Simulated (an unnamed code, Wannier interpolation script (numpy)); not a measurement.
**Strain and the Hall conductivities of YSb**

Aim: follow the Hall conductivities of YSb as the cell is strained.

Program: the unnamed code. Level of theory: PBE, plane waves, spinors with spin–orbit coupling; Wannier interpolation. Results are calculated unless marked as measured.

The database entry behind the starting cell differs from later determinations by our own check (about 0.5 % long), so it need not match the best structure at ambient conditions.

### 1. Starting point

The structure is cubic, space group Fm-3m (No. 225). Conventional cell: a = 6.190 Å, b = 6.190 Å, c = 6.190 Å, α = 90.00°, β = 90.00°, γ = 90.00°. Nearest to Y lie 6 Sb at 3.10 Å. Sb has 6 Y at 3.10 Å nearest. Farther neighbours are not listed.

Structure file:

```cif
data_structure
_symmetry_space_group_name_H-M 'Fm-3m'
_symmetry_Int_Tables_number 225
_cell_length_a 6.1900
_cell_length_b 6.1900
_cell_length_c 6.1900
_cell_angle_alpha 90.000
_cell_angle_beta 90.000
_cell_angle_gamma 90.000
_cell_volume 237.18
loop_
_atom_site_label
_atom_site_type_symbol
_atom_site_symmetry_multiplicity
_atom_site_Wyckoff_symbol
_atom_site_fract_x
_atom_site_fract_y
_atom_site_fract_z
_atom_site_occupancy
Y1 Y 4 b 0.50000 0.00000 0.00000 1
Sb1 Sb 4 a 0.00000 0.00000 0.00000 1
```

The cell is taken from the Crystallography Open Database. 

### 2. The state with spin–orbit coupling, the unnamed code

A spin Hall current needs spin–orbit coupling here, so the states are spinors from the start. The run fixes the density and the energy scale for the windows of the Wannier step. A path through the zone is solved too, as a test for the model.

The input, input.yaml:

```yaml
crystal:
  lattice:
    - [0.0, 3.095, 3.095]
    - [3.095, 0.0, 3.095]
    - [3.095, 3.095, 0.0]
  atoms:
    - { symbol: "Y", position: [0.5, 0.5, 0.5] }
    - { symbol: Sb, position: [0.0, 0.0, 0.0] }
kpoints:
  mp_grid: { grid: [6, 6, 6] }
  band_path:
    path:
      - [0.0, 0.0, 0.0]
      - [0.5, 0.0, 0.5]
      - [0.625, 0.25, 0.625]
      - [0.375, 0.375, 0.75]
      - [0.0, 0.0, 0.0]
      - [0.5, 0.5, 0.5]
    npoints: 15
scf:
  occupations: { method: fermi_dirac, width: 0.05 }
  n_extra_bands: 20
  max_iter: 120
hamiltonian:
  xc: pbe
magnetization:
  noncollinear: true
  spin_orbit: true
output:
  write_bands: true
  eigenvalues: true
checkpoint:
  write: ck
```

The run is started by

```console
dft run input.yaml --threads 2 --pin off --max-ram 5120MiB --backend cpu --events-out ev --progress --plain --runs-dir out
```

Numbers of over 12 decimals in the logs are rounded to 6 here.

The log of the run:

```text
scf.n_extra_bands = 20 over 26 filled bands (N_el = 26.0): the run solves 46 bands
Engine: dft, aarch64-unknown-linux-gnu
Pseudopotentials: kind: paw_fr
Pseudopotential: Y, paw_fr, valence charge 11, recommended cutoff 420 eV (normal), Y.paw#standard-fr
Pseudopotential: Sb, paw_fr, valence charge 15, recommended cutoff 420 eV (normal), Sb.paw#standard-fr
Functional definition: PBE
[...]
k-point 0: bands = [... 22 lower, 11.0095, 11.0095, 11.0095, 11.0095, 11.1109, 11.1109, 11.1109, 11.1109, ... 16 higher]
  k-point 1: bands = [... 22 lower, 9.4430, 9.4430, 9.6894, 9.6894, 11.5044, 11.5044, 11.5138, 11.5138, ... 16 higher]
  k-point 2: bands = [... 22 lower, 8.4448, 8.4448, 8.7088, 8.7088, 12.1429, 12.1429, 12.3133, 12.3133, ... 16 higher]
  k-point 15: bands = [... 22 lower, 7.9492, 7.9492, 8.2045, 8.2045, 11.3860, 11.3860, 12.7663, 12.7663, ... 16 higher]
[key lines of the parts left out:]
SCF converged after 7 iterations
Magnetization: |M| = 0.0000 μB,  M = (+0.0000, +0.0000, +0.0000) μB
Free energy (F): -10338.659371 eV
Fermi energy:    9.923160 eV
```

The job ended after 20 s (2 threads of Arm Neoverse V1, shared host; peak memory 0.51 GiB; 38 s of CPU time).

This step gave:

| Quantity | Value |
| --- | --- |
| Fermi energy | 9.923 eV |

The run, held to time reversal, converged; its Fermi energy lies at 9.92 eV on this program's zero.

### 3. The Wannier set

Hall sums need up to millions of k-points, far too many to solve directly. Wannier functions carry the Hamiltonian from a coarse mesh to any point. States in the frozen window are kept exactly on the mesh, and the wide outer window gives the s and p orbitals states to project on.

Trial orbitals: Y 5s, Y 5p, Y 4d, Sb 5s and Sb 5p (26 spinor functions). The windows are counted from the Fermi energy of the run before: outer to 26.0 eV above it, frozen to 3.0 eV.

input.yaml, the sections that differ from step 2:

```yaml
kpoints:
  mp_grid: { grid: [6, 6, 6] }
checkpoint:
  read: ck
output:
  wannier:
    kmesh: [4, 4, 4]
    projections:
      - { species: "Y", l: s, shell: 5 }
      - { species: "Y", l: p, shell: 5 }
      - { species: "Y", l: d, shell: 4 }
      - { species: Sb, l: s, shell: 5 }
      - { species: Sb, l: p, shell: 5 }
    seedname: w
    disentanglement:
      window: [0.04, 35.9]
      frozen_window: [0.04, 12.92]
      conv_tol: 1.0e-07
      mix: 1.0
    minimise: true
    conv_tol: 1.0e-05
    max_iter: 1500
    write_tb: true
# crystal, scf, hamiltonian, magnetization: as in step 2
```

The log of the run:

```text
Y: the file doesn't list 5p, so it is added from the neutral free atom; the dataset's partial waves leave at most 1.2e-3 of an orbital's norm unspanned inside its sphere
[...]
Crystal: 2 atoms, lattice volume = 59.294 Å³
Basis set: ecut = 420 eV, 1139 PW (Γ)
Bands: 46, of which v1, the nominal top of the filled ones, is band 26 counted from 1 (25 counted from 0)
[...]
WARN: <dir> 258 periodic images of 258 elements of H(R) lie 4.88e-4 to 1.95e-3 Å beyond their element's nearest image, near the 9.77e-4 Å window within which an element is shared among its images; whether they share it moves the interpolated H(k) by 3.1e-2 eV (Frobenius norm, root mean square over the Brillouin zone); at the model's own mesh points H(k) does not change
[key lines of the parts left out:]
SCF converged after 2 iterations
Magnetization: |M| = 0.0000 μB,  M = (+0.0000, +0.0000, +0.0000) μB
Free energy (F): -10338.659371 eV
Fermi energy:    9.923159 eV
```

Elapsed: 42 s, on 2 threads; peak memory 0.71 GiB; 78 s of CPU time.

Numbers from this step:

| Item | Value |
| --- | --- |
| gauge-invariant spread | 34.09 Å² |
| total spread | 42.91 Å² |
| line searches of the spread | 65 |
| subspace iterations | 34 |
| mean miss of frozen states between mesh points | 0.02237 eV |

### 4. Berry-phase sums

Now the model is summed over the zone. Several meshes show the convergence; the finer ones use the symmetry of the state to skip equivalent points.

A script picks the subspace from the projections, lowers the spread by a short descent, and takes spin and orbital operators from the orthonormalised projections. Pairs of states closer than 0.02 eV are damped in the spin and orbital sums (the key broadening serves the optics alone). Meshes are rounded to multiples of the Wannier mesh, and the results are averaged over the point group, which imposes its zeros and equalities. The tops of the windows are set anew from the energies on the Wannier mesh. The key l_leaves_out drops the listed p shells from the orbital operator. 

The input, berry.in:

```
seed = w
model = projections
fermi_energy = 9.92316
temperature = 100
threads = 2
electrons = 8
meshes = 28 28 28  60 60 60  88 88 88
reduce_mesh = true
outer_window = 0.04 35.44
frozen_window = 0.04 12.92
subspace_iterations = 15
spread_steps = 150
start = atomic
l_leaves_out = 2  # p shells of the metals
broadening = 0.1
bands_file = bands.tsv
path = 0 0 0  0.5 0 0.5  0.625 0.25 0.625  0.375 0.375 0.75  0 0 0  0.5 0.5 0.5
check_window = 1.5
```

The run is started by

```console
python berry.py berry.in
```

The log of the run:

```text
Wannier interpolation of Berry-phase quantities

 bands 82, functions 26, k-points 64 (4 4 4), neighbours 8
 states in the outer window: 56 to 62; frozen: 10 to 18
 subspace: Omega_I = 33.6646 A^2 after 15 iterations; least singular value of the projections 1.55e-01; spread descent 15 steps; share on the trial orbitals 0.9831
 total spread 58.3017 A^2
   n      centre (A)                     spread (A^2)
   1    3.0950    3.0950    3.0950     2.9285
   2    3.0950    3.0950    3.0950     2.9285
   3    3.0950    3.0950    3.0950     3.2274
   4    3.0950    3.0950    3.0950     3.2274
   5    3.0950    3.0950    3.0950     3.2274
   6    3.0950    3.0950    3.0950     3.2274
[...]
sums are averaged over 96 operations of the point group (48 with time reversal)
 Fermi level of the model for 8 electrons at 100 K: 10.0560 eV (+133 meV from the typed one)

 bands on the path within 1.5 eV of the Fermi level: miss against the run's own, r.m.s. 37.1 meV, largest 161 meV (726 levels)
 model ready after 8 s

 anomalous Hall conductivity at the Fermi level (S/cm)
   mesh            T = 0: yz          zx          xy    |  T: yz          zx          xy       seconds   points summed
   28   28   28          0.0         0.0         0.0  |         0.0         0.0         0.0      18.0     21952
   60   60   60          0.0         0.0         0.0  |         0.0         0.0         0.0       6.8      7680
   88   88   88          0.0         0.0         0.0  |         0.0         0.0         0.0      17.5     20992
 mesh 28 28 28: spin Hall z:xy x:yz y:zx      40.2      40.2      40.2; orbital     167.1     167.1     167.1; Nernst   0.000   0.000   0.000
 mesh 60 60 60: spin Hall z:xy x:yz y:zx      43.0      43.0      43.0; orbital     165.9     165.9     165.9; Nernst   0.000   0.000   0.000
 mesh 88 88 88: spin Hall z:xy x:yz y:zx      41.6      41.6      41.6; orbital     167.6     167.6     167.6; Nernst   0.000   0.000   0.000
 largest part removed by the averaging on the shifted mesh 28 28 28 (noise of model and mesh): ahc 0, shc 3, ohc 5

 at the Fermi level, T = 100 K: states below 8.000, density of states 0.313 /eV a cell
[...]
plasma energies xx yy zz (eV):    2.516    2.516    2.516
[...]
spin Hall conductivity ((hbar/e) S/cm); rows current, columns field
   x         0.0        0.0        0.0
             0.0        0.0       41.6
             0.0      -41.6        0.0
   y         0.0        0.0      -41.6
             0.0        0.0        0.0
            41.6        0.0        0.0
   z         0.0       41.6        0.0
           -41.6        0.0        0.0
             0.0        0.0        0.0
 orbital (atom-centred) Hall conductivity ((hbar/e) S/cm); rows current, columns field
   x         0.0        0.0        0.0
             0.0        0.0      167.6
             0.0     -167.6        0.0
   y         0.0        0.0     -167.6
             0.0        0.0        0.0
           167.6        0.0        0.0
   z         0.0      167.6        0.0
          -167.6        0.0        0.0
             0.0        0.0        0.0
[...]
done after 51 s
```

The job ended after 51 s (2 threads; peak memory 0.31 GiB).

Counting electrons on the dense mesh moves the Fermi energy by +133 meV from the typed one; the mesh and smearing of the self-consistent run and the miss of the model all enter. All sums of the script use the moved value.

The model follows the run's bands within 1.5 eV of the Fermi energy to 37 meV r.m.s. and 161 meV at worst, inside the 50 and 400 meV that were set as limits.

On the meshes from coarse to fine the spin Hall component z:xy at 100 K reads 40, 43 and 42 (hbar/e) S/cm. The last step changes it by about 3 %.

T = 100 K, mesh [88, 88, 88]. Table of spin Hall conductivity, z:xy = x:yz = y:zx by shift of the Fermi energy, zero at the neutral filling:

| shift of the Fermi energy (eV) | spin Hall conductivity, z:xy = x:yz = y:zx ((hbar/e) S/cm) |
| --- | --- |
| -1.50 | 325 |
| -1.40 | 305 |
| -1.30 | 279 |
| -1.20 | 244 |
| -1.10 | 194 |
| -1.00 | 134 |
| -0.90 | 101 |
| -0.80 | 86.7 |
| -0.65 | 104 |
| -0.55 | 171 |
| -0.45 | 165 |
| -0.35 | 124 |
| -0.25 | 96.1 |
| -0.15 | 72.9 |
| -0.05 | 51.4 |
| 0.00 | 41.6 |
| 0.05 | 31.4 |
| 0.15 | 14.2 |
| 0.25 | 0 |
| 0.35 | -10.4 |
| 0.45 | -18.3 |
| 0.55 | -24.5 |
| 0.65 | -29.8 |
| 0.80 | -41.3 |
| 0.90 | -48.2 |
| 1.00 | -53.4 |
| 1.10 | -57.1 |
| 1.20 | -36.7 |
| 1.30 | -46.4 |
| 1.40 | -70 |
| 1.50 | -94.2 |

### 5. Self-consistent run, the unnamed code

The cell is changed (axial strain -0.040, counted from the unstrained cell), and the chain is run anew.

The cell differs from the one that the last finished run ended in (a 4.377 → 4.337 Å, b 4.377 → 4.337 Å, c 4.377 → 4.467 Å, α 60.0 → 59.0°, β 60.0 → 59.0°, γ 60.0 → 62.0°).

input.yaml, the sections that differ from step 3:

```yaml
crystal:
  lattice:
    - [0.0, 3.15882115, 2.9712]
    - [3.15882115, 0.0, 2.9712]
    - [3.15882115, 3.15882115, 0.0]
  atoms:
    - { symbol: "Y", position: [0.5, 0.5, 0.5] }
    - { symbol: Sb, position: [0.0, 0.0, 0.0] }
kpoints:
  mp_grid: { grid: [6, 6, 6] }
  band_path:
    path:
      - [0.0, 0.0, 0.0]
      - [0.0, 0.5, 0.5]
      - [0.25, 0.75, 0.5]
      - [0.0, 0.5, 0.0]
      - [0.0, 0.0, 0.0]
      - [0.5, 0.5, 0.0]
    npoints: 15
output:
  write_bands: true
  eigenvalues: true
checkpoint:
  write: ck
# scf, hamiltonian, magnetization: as in step 3
```

The run is started by

```console
dft run input.yaml --threads 2 --pin off --max-ram 5120MiB --backend cpu --events-out ev --progress --plain --runs-dir out
```

The log of the run:

```text
[...]
Crystal: 2 atoms, lattice volume = 59.294 Å³
Basis set: ecut = 420 eV, 1169 PW (Γ)
Bands: 46, of which v1, the nominal top of the filled ones, is band 26 counted from 1 (25 counted from 0)
Symmetry: 16 space group operations + 16 with time reversal
[...]
k-points: 30 of 216
Projection manifold: j_resolved (fully-relativistic pseudo-atomic orbitals)
[...]
k-point 0: bands = [... 22 lower, 10.9653, 10.9653, 10.9899, 10.9899, 11.0235, 11.0235, 11.0679, 11.0679, ... 16 higher]
  k-point 1: bands = [... 22 lower, 9.4240, 9.4240, 9.6929, 9.6929, 11.4386, 11.4386, 11.5793, 11.5793, ... 16 higher]
  k-point 2: bands = [... 22 lower, 8.4251, 8.4251, 8.6976, 8.6976, 12.1377, 12.1377, 12.3127, 12.3127, ... 16 higher]
  k-point 29: bands = [... 22 lower, 8.8489, 8.8489, 9.2729, 9.2729, 9.5872, 9.5872, 12.6160, 12.6160, ... 16 higher]
[key lines of the parts left out:]
SCF converged after 8 iterations
Magnetization: |M| = 0.0000 μB,  M = (+0.0000, +0.0000, +0.0000) μB
Free energy (F): -10338.595321 eV
Fermi energy:    9.929326 eV
```

Wall time 23 s (2 threads); peak memory 0.52 GiB; 45 s of CPU time.

Numbers from this step:

```yaml
fermi_energy: 9.929 eV
```

The run, held to time reversal, converged; its Fermi energy lies at 9.93 eV on this program's zero.

### 6. Overlaps and projections

The Wannier step is made anew for this run.

Trial orbitals: Y 5s, Y 5p, Y 4d, Sb 5s and Sb 5p (26 spinor functions). The windows are counted from the Fermi energy of the run before: outer to 26.0 eV above it, frozen to 3.0 eV.

input.yaml, the sections that differ from step 5:

```yaml
kpoints:
  mp_grid: { grid: [6, 6, 6] }
checkpoint:
  read: ck
output:
  wannier:
    kmesh: [4, 4, 4]
    projections:
      - { species: "Y", l: s, shell: 5 }
      - { species: "Y", l: p, shell: 5 }
      - { species: "Y", l: d, shell: 4 }
      - { species: Sb, l: s, shell: 5 }
      - { species: Sb, l: p, shell: 5 }
    seedname: w
    disentanglement:
      window: [0.03, 35.9]
      frozen_window: [0.03, 12.93]
      conv_tol: 1.0e-07
      mix: 0.5
    minimise: true
    conv_tol: 1.0e-05
    max_iter: 1500
    write_tb: true
# crystal, scf, hamiltonian, magnetization: as in step 5
```

The log of the run:

```text
[...]
Crystal: 2 atoms, lattice volume = 59.294 Å³
Basis set: ecut = 420 eV, 1169 PW (Γ)
Bands: 46, of which v1, the nominal top of the filled ones, is band 26 counted from 1 (25 counted from 0)
Symmetry: 16 space group operations + 16 with time reversal
[...]
k-points: 30 of 216
Projection manifold: j_resolved (fully-relativistic pseudo-atomic orbitals)
[...]
k-point 0: bands = [... 22 lower, 10.9653, 10.9653, 10.9899, 10.9899, 11.0235, 11.0235, 11.0680, 11.0680, ... 16 higher]
  k-point 1: bands = [... 22 lower, 9.4241, 9.4241, 9.6929, 9.6929, 11.4386, 11.4386, 11.5793, 11.5793, ... 16 higher]
  k-point 2: bands = [... 22 lower, 8.4251, 8.4251, 8.6976, 8.6976, 12.1377, 12.1377, 12.3128, 12.3128, ... 16 higher]
  k-point 29: bands = [... 22 lower, 8.8489, 8.8489, 9.2729, 9.2729, 9.5872, 9.5872, 12.6161, 12.6161, ... 16 higher]
[...]
[key lines of the parts left out:]
SCF converged after 3 iterations
Magnetization: |M| = 0.0000 μB,  M = (+0.0000, +0.0000, +0.0000) μB
Free energy (F): -10338.595321 eV
Fermi energy:    9.929331 eV
```

The job ended after 58 s (2 threads; peak memory 0.76 GiB).

This step gave:

* gauge-invariant spread: 33.87 Å²
* total spread: 42.63 Å²
* line searches of the spread: 68
* subspace iterations: 79
* mean miss of frozen states between mesh points: 0.02507 eV

### 7. Berry-phase sums

The script again builds its own model from the overlaps and sums it.

The input, berry.in:

```
seed = w
model = projections
fermi_energy = 9.92933
temperature = 100
threads = 2
electrons = 8
meshes = 20 20 20  48 48 48  72 72 72
reduce_mesh = true
outer_window = 0.03 35.39
frozen_window = 0.03 12.93
subspace_iterations = 15
spread_steps = 150
start = atomic
broadening = 0.2
bands_file = bands.tsv
path = 0 0 0  0 0.5 0.5  0.25 0.75 0.5  0 0.5 0  0 0 0  0.5 0.5 0
check_window = 1.5
```

The run is started by

```console
python berry.py berry.in
```

The log of the run:

```text
Wannier interpolation of Berry-phase quantities

 bands 84, functions 26, k-points 64 (4 4 4), neighbours 12
 states in the outer window: 56 to 64; frozen: 10 to 18
 subspace: Omega_I = 33.6447 A^2 after 15 iterations; least singular value of the projections 1.33e-01; spread descent 27 steps; share on the trial orbitals 0.9826
 total spread 58.2528 A^2
   n      centre (A)                     spread (A^2)
   1    3.1588    3.1588    2.9712     2.9745
   2    3.1588    3.1588    2.9712     2.9745
   3    3.1588    3.1588    2.9712     3.1950
   4    3.1588    3.1588    2.9712     3.1950
   5    3.1588    3.1588    2.9712     3.2041
   6    3.1588    3.1588    2.9712     3.2041
[...]
sums are averaged over 32 operations of the point group (16 with time reversal)
 Fermi level of the model for 8 electrons at 100 K: 10.0677 eV (+138 meV from the typed one)

 bands on the path within 1.5 eV of the Fermi level: miss against the run's own, r.m.s. 34.8 meV, largest 173 meV (688 levels)
 model ready after 11 s

 anomalous Hall conductivity at the Fermi level (S/cm)
   mesh            T = 0: yz          zx          xy    |  T: yz          zx          xy       seconds   points summed
   20   20   20          0.0         0.0         0.0  |         0.0         0.0         0.0       6.7      8000
   48   48   48          0.0         0.0         0.0  |         0.0         0.0         0.0       9.2     10432
   72   72   72          0.0         0.0         0.0  |         0.0         0.0         0.0      25.1     30720
 mesh 20 20 20: spin Hall z:xy x:yz y:zx      66.5      -5.6      10.9; orbital     -75.9      33.3     -47.3; Nernst   0.000   0.000   0.000
 mesh 48 48 48: spin Hall z:xy x:yz y:zx      67.4      -4.6      11.9; orbital     -74.6      39.3     -46.4; Nernst   0.000   0.000   0.000
 mesh 72 72 72: spin Hall z:xy x:yz y:zx      68.4      -3.0      14.4; orbital     -76.6      38.9     -47.8; Nernst   0.000   0.000   0.000
 largest part removed by the averaging on the shifted mesh 20 20 20 (noise of model and mesh): ahc 0, shc 5, ohc 9

 at the Fermi level, T = 100 K: states below 8.000, density of states 0.311 /eV a cell
[...]
plasma energies xx yy zz (eV):    2.376    2.376    2.701
[...]
spin Hall conductivity ((hbar/e) S/cm); rows current, columns field
   x         0.0        0.0        0.0
             0.0        0.0       -3.0
             0.0      -14.4        0.0
   y         0.0        0.0        3.0
             0.0        0.0        0.0
            14.4        0.0        0.0
   z         0.0       68.4        0.0
           -68.4        0.0        0.0
             0.0        0.0        0.0
 orbital (atom-centred) Hall conductivity ((hbar/e) S/cm); rows current, columns field
   x         0.0        0.0        0.0
             0.0        0.0       38.9
             0.0       47.8        0.0
   y         0.0        0.0      -38.9
             0.0        0.0        0.0
           -47.8        0.0        0.0
   z         0.0      -76.6        0.0
            76.6        0.0        0.0
             0.0        0.0        0.0
[...]
done after 53 s
```

The job ended after 53 s (2 threads; peak memory 0.44 GiB; 98 s of CPU time).

Counting electrons on the dense mesh moves the Fermi energy by +138 meV from the typed one; the mesh and smearing of the self-consistent run and the miss of the model all enter. All sums of the script use the moved value.

The model follows the run's bands within 1.5 eV of the Fermi energy to 35 meV r.m.s. and 173 meV at worst, inside the 50 and 400 meV that were set as limits.

On the meshes from coarse to fine the spin Hall component z:xy at 100 K reads 66, 67 and 68 (hbar/e) S/cm. The last step changes it by about 1 %, so at the Fermi energy the sum has settled for this model.

(Part 1 of 2 ends here.)

[Logs and program files are shortened in this print: banners, set-up blocks, solver, clock and traceback lines can be left out without a mark of their own.]

[Logs are printed without paths, hosts, clocks, repeated set-up lines and the standing remarks that a program may print on its own settings, such as how far it seeks lower states.]

[Hosts, paths, dates, database ids (printed as entryN), source tags and the programs' standing remarks are cut or masked in the printed files.]

[Where a cell is said to come from a database of computed structures, the database is the Materials Project.]

[Lattice constants of own cells that a recipe calls measured were typed without a cited source.]
